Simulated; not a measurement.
**Te_O in ZnO (P6_3mc), charge +1**

How does the lattice of ZnO (P6_3mc) respond to Te_O at charge +1, and which states lie at the filling edge? The model is a cell of 72 host atoms with 1 O taken out and 1 Te put in.

Calculated with an electronic-structure code; plane-wave PAW DFT, r2SCAN; relaxation and single points of a defect supercell at fixed charge in a uniform background.

**1. Starting point**

The cell holds 72 atoms: 36 Zn, 35 O and 1 Te. Cell: a = 9.705 Å, b = 9.705 Å, c = 10.424 Å, α = 90.0°, β = 90.0°, γ = 120.0°. It derives from ZnO (space group P6_3mc). Nearest the centre at fractional (0.556, 0.444, 0.440): Te35 at 0.00 Å, Zn30 at 1.97 Å, Zn62 at 1.97 Å, Zn38 at 1.97 Å, Zn33 at 1.98 Å, O32 at 3.21 Å, O28 at 3.21 Å, O64 at 3.21 Å. The cell carries charge +1.

Screening for the image-charge correction: ε∞ = (5.30, 5.30, 5.34), ε0 = (10.07, 10.07, 10.93), from a response run on this crystal (DFPT, PBEsol) at that run's own cell.

The cell's shortest repeat is 9.7 Å.

The total moment is held at 1 μB.

**2. Relaxation, r2SCAN**

Each atom starts 0.05 Å or so off its site in a random direction: a symmetric start keeps its symmetry, and would miss off-centre moves and Jahn–Teller distortions. Forces are taken at one point at (¼, ¼, ¼). The cell holds 1 electron fewer than the neutral one, with a uniform background that keeps it neutral on the whole. The electron count is odd, so at least one spin is unpaired; this run locks the moment at 1 μB.

Contents of qp1_M1.relax/input.yaml:

```yaml
crystal:
  lattice:
    - [9.70468648, 0.0, 0.0]
    - [-4.85234324, 8.40450503, 0.0]
    - [0.0, 0.0, 10.424417]
  atoms:
    - { symbol: Zn, position: [0.22222222, 0.11111111, 0.25020876] }
    - { symbol: Zn, position: [0.11111111, 0.22222222, 0.00020876] }
    - { symbol: O, position: [0.22222222, 0.11111111, 0.43994624] }
    - { symbol: O, position: [0.11111111, 0.22222222, 0.18994624] }
    - { symbol: Zn, position: [0.22222222, 0.11111111, 0.75020876] }
    - { symbol: Zn, position: [0.11111111, 0.22222222, 0.50020876] }
    - { symbol: O, position: [0.22222222, 0.11111111, 0.93994624] }
    - { symbol: O, position: [0.11111111, 0.22222222, 0.68994624] }
    - { symbol: Zn, position: [0.22222222, 0.44444444, 0.25020876] }
    - { symbol: Zn, position: [0.11111111, 0.55555556, 0.00020876] }
    - { symbol: O, position: [0.22222222, 0.44444444, 0.43994624] }
    - { symbol: O, position: [0.11111111, 0.55555556, 0.18994624] }
    - { symbol: Zn, position: [0.22222222, 0.44444444, 0.75020876] }
    - { symbol: Zn, position: [0.11111111, 0.55555556, 0.50020876] }
    - { symbol: O, position: [0.22222222, 0.44444444, 0.93994624] }
    - { symbol: O, position: [0.11111111, 0.55555556, 0.68994624] }
    - { symbol: Zn, position: [0.22222222, 0.77777778, 0.25020876] }
    - { symbol: Zn, position: [0.11111111, 0.88888889, 0.00020876] }
    - { symbol: O, position: [0.22222222, 0.77777778, 0.43994624] }
    - { symbol: O, position: [0.11111111, 0.88888889, 0.18994624] }
    - { symbol: Zn, position: [0.22222222, 0.77777778, 0.75020876] }
    - { symbol: Zn, position: [0.11111111, 0.88888889, 0.50020876] }
    - { symbol: O, position: [0.22222222, 0.77777778, 0.93994624] }
    - { symbol: O, position: [0.11111111, 0.88888889, 0.68994624] }
    - { symbol: Zn, position: [0.55555556, 0.11111111, 0.25020876] }
    - { symbol: Zn, position: [0.44444444, 0.22222222, 0.00020876] }
    - { symbol: O, position: [0.55555556, 0.11111111, 0.43994624] }
    - { symbol: O, position: [0.44444444, 0.22222222, 0.18994624] }
    - { symbol: Zn, position: [0.55555556, 0.11111111, 0.75020876] }
    - { symbol: Zn, position: [0.44444444, 0.22222222, 0.50020876] }
    - { symbol: O, position: [0.55555556, 0.11111111, 0.93994624] }
    - { symbol: O, position: [0.44444444, 0.22222222, 0.68994624] }
    - { symbol: Zn, position: [0.55555556, 0.44444444, 0.25020876] }
    - { symbol: Zn, position: [0.44444444, 0.55555556, 0.00020876] }
    - { symbol: Te, position: [0.55555556, 0.44444444, 0.43994624] }
    - { symbol: O, position: [0.44444444, 0.55555556, 0.18994624] }
    - { symbol: Zn, position: [0.55555556, 0.44444444, 0.75020876] }
    - { symbol: Zn, position: [0.44444444, 0.55555556, 0.50020876] }
    - { symbol: O, position: [0.55555556, 0.44444444, 0.93994624] }
    - { symbol: O, position: [0.44444444, 0.55555556, 0.68994624] }
    - { symbol: Zn, position: [0.55555556, 0.77777778, 0.25020876] }
    - { symbol: Zn, position: [0.44444444, 0.88888889, 0.00020876] }
    - { symbol: O, position: [0.55555556, 0.77777778, 0.43994624] }
    - { symbol: O, position: [0.44444444, 0.88888889, 0.18994624] }
    - { symbol: Zn, position: [0.55555556, 0.77777778, 0.75020876] }
    - { symbol: Zn, position: [0.44444444, 0.88888889, 0.50020876] }
    - { symbol: O, position: [0.55555556, 0.77777778, 0.93994624] }
    - { symbol: O, position: [0.44444444, 0.88888889, 0.68994624] }
    - { symbol: Zn, position: [0.88888889, 0.11111111, 0.25020876] }
    - { symbol: Zn, position: [0.77777778, 0.22222222, 0.00020876] }
    - { symbol: O, position: [0.88888889, 0.11111111, 0.43994624] }
    - { symbol: O, position: [0.77777778, 0.22222222, 0.18994624] }
    - { symbol: Zn, position: [0.88888889, 0.11111111, 0.75020876] }
    - { symbol: Zn, position: [0.77777778, 0.22222222, 0.50020876] }
    - { symbol: O, position: [0.88888889, 0.11111111, 0.93994624] }
    - { symbol: O, position: [0.77777778, 0.22222222, 0.68994624] }
    - { symbol: Zn, position: [0.88888889, 0.44444444, 0.25020876] }
    - { symbol: Zn, position: [0.77777778, 0.55555556, 0.00020876] }
    - { symbol: O, position: [0.88888889, 0.44444444, 0.43994624] }
    - { symbol: O, position: [0.77777778, 0.55555556, 0.18994624] }
    - { symbol: Zn, position: [0.88888889, 0.44444444, 0.75020876] }
    - { symbol: Zn, position: [0.77777778, 0.55555556, 0.50020876] }
    - { symbol: O, position: [0.88888889, 0.44444444, 0.93994624] }
    - { symbol: O, position: [0.77777778, 0.55555556, 0.68994624] }
    - { symbol: Zn, position: [0.88888889, 0.77777778, 0.25020876] }
    - { symbol: Zn, position: [0.77777778, 0.88888889, 0.00020876] }
    - { symbol: O, position: [0.88888889, 0.77777778, 0.43994624] }
    - { symbol: O, position: [0.77777778, 0.88888889, 0.18994624] }
    - { symbol: Zn, position: [0.88888889, 0.77777778, 0.75020876] }
    - { symbol: Zn, position: [0.77777778, 0.88888889, 0.50020876] }
    - { symbol: O, position: [0.88888889, 0.77777778, 0.93994624] }
    - { symbol: O, position: [0.77777778, 0.88888889, 0.68994624] }
  host:
    repeats: [3, 3, 2]
    atoms:
      - { symbol: Zn, position: [0.66666667, 0.33333333, 0.50041752] }
      - { symbol: Zn, position: [0.33333333, 0.66666667, 0.00041752] }
      - { symbol: O, position: [0.66666667, 0.33333333, 0.87989248] }
      - { symbol: O, position: [0.33333333, 0.66666667, 0.37989248] }
total_charge: 1
basis:
  ecutwfc: 500
  xc_grid: 2
hamiltonian:
  xc: r2scan
  pseudopotentials: { kind: paw, paw: { folder: soft_1 } }
kpoints:
  mp_grid: { grid: [1, 1, 1], shift: [0.25, 0.25, 0.25] }
magnetization:
  spin_polarized: true
  initial_magnetization: 1
  spin_locking: { lock_magnetization: hard }
scf:
  occupations: { method: fixed }
  max_iter: 80
output:
  forces: true
  charged_corrections:
    epsilon: [5.3, 5.3, 5.34]
    static_epsilon: [10.07, 10.07, 10.93]
    defect_position: [0.555556, 0.444444, 0.439946]
relax:
  f_tol: 0.02
  max_steps: 80
  random_displacement: { amplitude: 0.05, seed: 3537 }
checkpoint:
  write: "../qp1_M1.relax.run"
  compress: false
  write_wavefunctions: true
  write_every: 100000
```

On the command line:

```
dft run input.yaml --threads 4 --pin off --max-ram 15073MiB --backend cpu --events-out ev --progress --plain --runs-dir out
```

Numbers of over 12 decimals in the logs are rounded to 6 here.

The log of the run:

```text
[... repeated set-up lines and file paths are left out, and long positions are rounded to six places ...]
Warning: This run holds its total moment fixed (magnetization.spin_locking.lock_magnetization: hard) and mixes its density by anderson or broyden (scf.mixing.algorithm, typed or taken by auto). [...]
Engine: dft, aarch64-unknown-linux-gnu
Pseudopotentials: kind: paw
Pseudopotential: Zn, paw, valence charge 12, recommended cutoff 500 eV (meta_gga), soft_1/Zn.paw
Pseudopotential: O, paw, valence charge 6, recommended cutoff 500 eV (meta_gga), soft_1/O.paw
Pseudopotential: Te, paw, valence charge 16, recommended cutoff 500 eV (meta_gga), soft_1/Te.paw
Functional definition: r2SCAN
  parameter k0 = 0.174
  parameter k1 = 0.065
  parameter a1 = 4.9479
  exchange = r2scan_x(k0 = k0, k1 = k1, a1 = a1)
  correlation = r2scan_c
Crystal: 72 atoms, lattice volume = 850.248 Å³
Basis set: ecut = 500 eV, 21561 PW (Γ), exchange–correlation on 144×144×160 points (8 copies of the dense FFT grid, shifted against one another)
Bands: 401, of which v1, the nominal top of the filled ones, is band 329 counted from 1 (328 counted from 0)
Symmetry: 1 space group operations
k-points: 1
Non-local potential: Zn, projectors of the file, l = 0: 2, l = 1: 2, l = 2: 3, l = 3: 1
Non-local potential: O, projectors of the file, l = 0: 2, l = 1: 2, l = 2: 1
Non-local potential: Te, projectors of the file, l = 0: 2, l = 1: 2, l = 2: 2, l = 3: 1
PAW form: soft (Blöchl's): semilocal exchange-correlation on the pseudo side does not see the compensation charge
PAW frozen core: Zn, regenerated for the run's functional (the file was generated under x = pbe(κ = 0.804, μ = 0.219515), c = pbe(β = 0.066725))
PAW frozen core: O, regenerated for the run's functional (the file was generated under x = pbe(κ = 0.804, μ = 0.219515), c = pbe(β = 0.066725))
PAW frozen core: Te, regenerated for the run's functional (the file was generated under x = pbe(κ = 0.804, μ = 0.219515), c = pbe(β = 0.066725))
PAW one-centre angular grid: Zn, 590 points (default); XC on 160 Gauss nodes
PAW one-centre angular grid: O, 302 points (default); XC on 160 Gauss nodes
PAW one-centre angular grid: Te, 590 points (default); XC on 160 Gauss nodes
Initial density: superposition of atomic densities (chi_scale 0.1, normalization cell, long waves kept (reshape's long-wave potential 0.57 eV rms))
Starting moments: Σ|m| = 1 μB on 72 of 72 sites
Initial wavefunctions: pseudopotential atomic-orbital guess
Functional: x = r2scan, c = r2scan; τ floored in thin density (d = 2e-4 eV/Å³)
SCF iter   1: F=—  HF=-146662.003136 eV  |F-HF|=—  |Δ(HF+E_count)|=         —  Δρ=6.46e-2 (↑6.28e-2 ↓6.46e-2)  dr2=8.43e1  dr2_τ=3.83e-1  dr2_m=7.05e-2  M=1.000 μB ∫|m|=1.070 μB  β_m=1.20  ethr=3.10e-3  ⟨swp⟩=6.0  Hψ=3370  notcnv=0  defer=138
preconditioner: auto → Resta (q_TF=auto, 2.614 Å⁻¹)  ε∞=5.7  [insulator: Δε(μ)=0.137 eV  Ē_g=14.875 eV  n_scr=242 (ndim 8)  ℏωp=32.4 eV  f_vac=0.000  ε∞_Penn≈5.7]
spin=Collinear: Resta preconditioning applied to the charge; magnetization (m = ρ↑ − ρ↓) channel mixes plain (no charge-response kernel on spin).
SCF iter   2: F=—  HF=-146644.415108 eV  |F-HF|=—  |Δ(HF+E_count)|=    1.76e1  Δρ=3.40e-2 (↑3.40e-2 ↓3.32e-2)  dr2=3.02e1  dr2_τ=9.02e-2  dr2_m=6.77e-3  M=1.000 μB ∫|m|=1.195 μB  β_m=1.20  ethr=3.10e-3  ⟨swp⟩=3.0  Hψ=1468  notcnv=0  defer=140  κ⁻¹=1.0e0(r=1)
SCF iter   3: F=—  HF=-146640.086003 eV  |F-HF|=—  |Δ(HF+E_count)|=    4.33e0  Δρ=9.54e-3 (↑9.21e-3 ↓9.54e-3)  dr2=4.76e0  dr2_τ=1.46e-2  dr2_m=7.79e-3  M=1.000 μB ∫|m|=1.259 μB  β_m=1.20  ethr=3.10e-3  ⟨swp⟩=3.0  Hψ=1469  notcnv=0  defer=139  κ⁻¹=2.2e-2(r=2)
SCF iter   4: F=—  HF=-146639.146544 eV  |F-HF|=—  |Δ(HF+E_count)|=   9.39e-1  Δρ=4.81e-3 (↑4.36e-3 ↓4.81e-3)  dr2=6.45e-1  dr2_τ=7.83e-3  dr2_m=1.26e-2  M=1.000 μB ∫|m|=1.237 μB  β_m=1.20  ethr=7.25e-4  ⟨swp⟩=3.0  Hψ=1466  notcnv=0  defer=141  κ⁻¹=9.9e-3(r=3)
SCF iter   5: F=—  HF=-146639.378768 eV  |F-HF|=—  |Δ(HF+E_count)|=   2.32e-1  Δρ=3.92e-3 (↑3.92e-3 ↓3.83e-3)  dr2=2.86e-1  dr2_τ=2.14e-3  dr2_m=1.17e-3  M=1.000 μB ∫|m|=1.236 μB  β_m=1.20  ethr=9.81e-5  ⟨swp⟩=3.0  Hψ=1251  notcnv=0  defer=141  κ⁻¹=2.5e-3(r=4)
SCF iter   6: F=—  HF=-146639.518656 eV  |F-HF|=—  |Δ(HF+E_count)|=   1.40e-1  Δρ=2.24e-3 (↑1.81e-3 ↓2.24e-3)  dr2=9.09e-2  dr2_τ=8.38e-4  dr2_m=2.22e-3  M=1.000 μB ∫|m|=1.212 μB  β_m=1.20  ethr=4.36e-5  ⟨swp⟩=3.0  Hψ=1541  notcnv=0  defer=141  κ⁻¹=7.0e-4(r=5)
SCF iter   7: F=—  HF=-146639.540701 eV  |F-HF|=—  |Δ(HF+E_count)|=   2.20e-2  Δρ=1.53e-3 (↑1.29e-3 ↓1.53e-3)  dr2=5.14e-2  dr2_τ=3.01e-4  dr2_m=9.59e-4  M=1.000 μB ∫|m|=1.209 μB  β_m=1.20  ethr=1.38e-5  ⟨swp⟩=3.0  Hψ=1289  notcnv=0  defer=141  κ⁻¹=3.1e-4(r=6)
SCF iter   8: F=—  HF=-146639.533303 eV  |F-HF|=—  |Δ(HF+E_count)|=   7.40e-3  Δρ=8.32e-4 (↑8.32e-4 ↓7.74e-4)  dr2=1.59e-2  dr2_τ=1.73e-4  dr2_m=4.65e-4  M=1.000 μB ∫|m|=1.202 μB  β_m=1.20  ethr=7.82e-6  ⟨swp⟩=2.5  Hψ=1270  notcnv=0  defer=141  κ⁻¹=2.5e-4(r=7)
SCF iter   9: F=—  HF=-146639.532601 eV  |F-HF|=—  |Δ(HF+E_count)|=   7.02e-4  Δρ=8.25e-4 (↑3.60e-4 ↓8.25e-4)  dr2=7.40e-3  dr2_τ=1.41e-4  dr2_m=1.20e-3  M=1.000 μB ∫|m|=1.197 μB  β_m=1.20  ethr=2.42e-6  ⟨swp⟩=3.0  Hψ=1249  notcnv=0  defer=141  κ⁻¹=6.2e-5(r=8)
[...]
relax step  11: F+E_penalty+E_count = -146649.80835049 eV  Δ(F+E_penalty+E_count) = -9.805e-8 eV  max|allowed force component| = 1.707e-2 eV/Å  Δτ_max = 0.0000 Å  (5 SCF iters, accepted)
NSCF: frozen V_eff on 1 k-points
the band table was solved once a step of the walk had ended and its energy, with any forces and stress, was formed, with the checks that follow a solve (3099 applications of the Hamiltonian). They found nothing against the state; [...]
iter 1 solved again at ethr=1.63e-12 eV; its pass at ethr=3.10e-3 eV (dr2=1.07e-8 eV) is discarded
SCF iter   1: F=—  HF=-146649.808350 eV  |F-HF|=—  |Δ(HF+E_count)|=         —  Δρ=6.13e-7 (↑4.03e-7 ↓6.13e-7)  dr2=1.07e-8  dr2_τ=2.79e-11  dr2_m=2.16e-10  M=1.000 μB ∫|m|=1.179 μB  β_m=1.20  ethr=1.63e-12  ⟨swp⟩=2.0  Hψ=2877  notcnv=0
SCF iter   2: F=-146649.808350 eV  HF=-146649.808350 eV  |F-HF|=2.82e-9  |Δ(HF+E_count)|=  7.28e-10  Δρ=5.01e-7 (↑3.55e-7 ↓5.01e-7)  dr2=8.70e-9  dr2_τ=1.51e-11  dr2_m=8.49e-11  M=1.000 μB ∫|m|=1.179 μB  ethr=1.62e-12  ⟨swp⟩=3.0  Hψ=2044  notcnv=0
SCF 12 converged in 2 iterations: F = -146649.808350 eV  dr2 = 8.70e-9
NSCF: frozen V_eff on 1 k-points
the band table was solved once a step of the walk had ended and its energy, with any forces and stress, was formed, with the checks that follow a solve (2270 applications of the Hamiltonian). They found nothing against the state; [...]
SCF converged after 2 iterations
Stability not checked: this state was not tested for a lower state beside it, because the mixer in use, unlike msr1, does not test its closes by its own steps (another_mixer; see scf.mixing.algorithm and scf.lower_state_search)
Magnetization: 1.0000 μB (329.0000 up, 328.0000 down)
Absolute magnetization: 1.1791 μB (∫|ρ↑−ρ↓|, with the PAW one-centre terms)
Spin contamination: 0.0043 ħ² per cell (⟨S²⟩ above its minimum at these occupations)
Per-site moments (μB) at R_I (Å): [(0.000519714, 0.809793), (0.000204532, 0.808863), (0.000733768, 0.794845), [... 69 left out ...]
Free energy (F): -146649.808350 eV
Harris-Foulkes:  -146649.808350 eV  (|F-HF|=2.82e-9)
Internal energy: -146649.808350 eV  (E = F + TS)
E sigma→0 (E₀):  -146649.808350 eV
Fermi energy:    7.478138 (↑ 7.380587, ↓ 7.478138) eV
--- Per-component energies (eV) ---
  E_band       = 811.950304
  E_kinetic    = 11352.095174
  E_local      = -80532.073601  (includes V_loc(G=0)·N_el)
  E_nonlocal   = 31813.254617
  E_hartree    = 30581.818720
  E_xc         = -5087.134867
  E_vxc        = -5491.400808  (∫ρ·V_xc dr)
  E_paw        = -79528.736497  (= ΣΔE_a)
  E_vpaw       = -17815.940926  (= ΣTr[D̂ρ^β])
  E_aug_tail   = 0.011263  (compensation charges beyond the density's cutoff)
  E_vtau       = 322.367644  (kinetic-family band-sum trace: ∫τ·v_τ [+ j·A + Jᵃ·Aᵃ] dr)
  E_ewald      = -55241.635887
  E_core_change = -7.407273  (= ΣΔE_core)
  E_smearing   = -0.000000  (= −TS)
  E_closure    = -0.000000  (closes the sum)
  E_deformation_potential = 14.550448  (in the stress; not in F)
  Σ components = -146649.808350   (vs F -146649.808350, Δ=0.00e0)
--- Forces (eV/Å), atoms counted from 1 ---
  atom   1  Zn    -0.00053768     0.00115390     0.00018758
  atom   2  Zn     0.00013410     0.00155788     0.00019423
  [... 25 atoms left out ...]
  atom  28  O     -0.00296602    -0.00936850    -0.00539058
  [... 1 atom left out ...]
  atom  30  Zn    -0.00486905    -0.01118490     0.00186545
  [... 1 atom left out ...]
  atom  32  O      0.00232320     0.00302612    -0.01196661
  atom  33  Zn     0.00634712    -0.00228462    -0.00320037
  [... 1 atom left out ...]
  atom  35  Te    -0.00014133     0.01011126     0.01348137
  [... 2 atoms left out ...]
  atom  38  Zn     0.01368612    -0.00311903     0.00502662
  [... 1 atom left out ...]
  atom  40  O     -0.00753913     0.00286417     0.00253851
  [... 19 atoms left out ...]
  atom  60  O      0.00512376     0.00898361    -0.00481609
  [... 1 atom left out ...]
  atom  62  Zn     0.00749994     0.01242049     0.00427379
  [... 1 atom left out ...]
  atom  64  O     -0.00362120    -0.00111689    -0.01298819
  [... 8 atoms left out ...]
  max |Σ_I F_I| component: 1.09e-2 eV/Å
--- Charged-cell corrections in eV (Makov–Payne, q = +1.000 e, ε = [10.070, 10.070, 10.930]) ---
  F (periodic)     = -146649.808350  (uncorrected; the corrections below are reported, never added to it)
  E_corr1          = +0.209311  (monopole, q²α_M/2ε̄L, of the cell on which ε is isotropic)
  F Makov-Payne    = -146649.599039  (F + E_corr1; no measured alignment; for a localised charge, not one spread in a band: unchecked)
  no potential alignment in this run, which stands beside a crystal: run the host's input off dft write-host-input, and read the two finished runs by dft place-levels (neither reads a slab, a wire or a sheet, whose cell leaves a vacuum)
--- Band table (eV) ---
  k-point 0 ↑: bands = ["-29.1010", "-29.0232", "-29.0210", "-28.8172", [... 393 left out ...] "17.8587", "17.9425", "18.1052", "18.1668"]
  k-point 0 ↓: bands = ["-28.9894", "-28.9363", "-28.9335", "-28.8034", [... 393 left out ...] "17.8828", "17.9789", "18.1131", "18.1790"]
--- Relaxed structure (11 steps of the walk, 9 accepted, 0 SCFs on fresh bases) ---
  F+E_penalty+E_count = -146649.80835049 eV   max|allowed force component| = 1.707e-2 eV/Å
  atoms:
    - { symbol: Zn, position: [0.225805, 0.111161, 0.249294] }
    - { symbol: Zn, position: [0.108720, 0.220204, 0.005027] }
    [... 25 atoms left out ...]
    - { symbol: O, position: [0.439650, 0.211576, 0.173776] }
    [... 1 atom left out ...]
    - { symbol: Zn, position: [0.418035, 0.178732, 0.522289] }
    [... 1 atom left out ...]
    - { symbol: O, position: [0.441147, 0.213916, 0.705949] }
    - { symbol: Zn, position: [0.555658, 0.444100, 0.180116] }
    [... 1 atom left out ...]
    - { symbol: Te, position: [0.551021, 0.447713, 0.423775] }
    [... 2 atoms left out ...]
    - { symbol: Zn, position: [0.414855, 0.584991, 0.526282] }
    [... 1 atom left out ...]
    - { symbol: O, position: [0.441456, 0.558213, 0.704905] }
    [... 19 atoms left out ...]
    - { symbol: O, position: [0.788146, 0.559966, 0.173694] }
    [... 1 atom left out ...]
    - { symbol: Zn, position: [0.820317, 0.581119, 0.521863] }
    [... 1 atom left out ...]
    - { symbol: O, position: [0.785543, 0.558343, 0.705653] }
    [... 8 atoms left out ...]
```

The job ended after 19 min (4 threads of Arm Neoverse V1, shared host; peak memory 5.1 GiB).

Relaxation path:

| step | energy less that of the first step (eV) | largest force component (eV/Å) |
| --- | --- | --- |
| 1 | 0.0000 | 13.9009 |
| 2 | -6.5149 | 5.1172 |
| 3 | -8.6994 | 3.0825 |
| 4 | -10.0265 | 1.0048 |
| 5 | -10.2458 | 0.2208 |
| 6 | -10.1843 | 0.7337 |
| 7 | -10.2660 | 0.0926 |
| 8 | -10.2319 | 0.2240 |
| 9 | -10.2710 | 0.0680 |
| 10 | -10.2717 | 0.0171 |
| 11 | -10.2717 | 0.0171 |

Relaxation steps 6, 8 were tried and not accepted.

The atoms that moved most (Å, from the sites as typed, ahead of the random displacement, the mean shift of all atoms taken out):

| atom | dx | dy | dz | length |
| --- | --- | --- | --- | --- |
| Zn33 | 0.002 | 0.000 | -0.729 | 0.729 |
| Zn38 | -0.431 | 0.250 | 0.274 | 0.569 |
| Zn30 | -0.046 | -0.363 | 0.232 | 0.433 |
| Zn62 | 0.288 | 0.218 | 0.227 | 0.426 |
| O36 | -0.081 | 0.047 | -0.172 | 0.195 |
| Zn34 | -0.079 | 0.046 | -0.167 | 0.191 |
| Zn58 | 0.077 | 0.045 | -0.168 | 0.190 |
| O60 | 0.078 | 0.040 | -0.168 | 0.189 |

The largest force component ends at 0.0171 eV/Å, within the tolerance of 0.02 eV/Å. The energy fell by 10.27 eV, counted from the randomly displaced start.

Neighbours of Te35 at the end:

| atom | distance (Å) |
| --- | --- |
| Zn30 | 2.483 |
| Zn62 | 2.484 |
| Zn38 | 2.534 |
| Zn33 | 2.541 |
| O36 | 3.225 |
| O11 | 3.226 |
| O43 | 3.232 |
| O28 | 3.276 |
| O60 | 3.282 |
| O27 | 3.300 |
| O59 | 3.306 |
| O3 | 3.318 |
| O67 | 3.324 |

[end of part 1 of 2]

[Logs are printed without paths, hosts, clocks, repeated set-up lines and the standing remarks that a program may print on its own settings, such as how far it seeks lower states.]

[Hosts, paths, dates, database ids (printed as entryN), source tags and the programs' standing remarks are cut or masked in the printed files.]

[A defect's name tells the site on which it was built; relaxed atoms can leave that site.]

[For some hosts the program warned that the k-mesh of the response run may be too coarse for force constants and the static dielectric constant; such warnings are not shown here.]
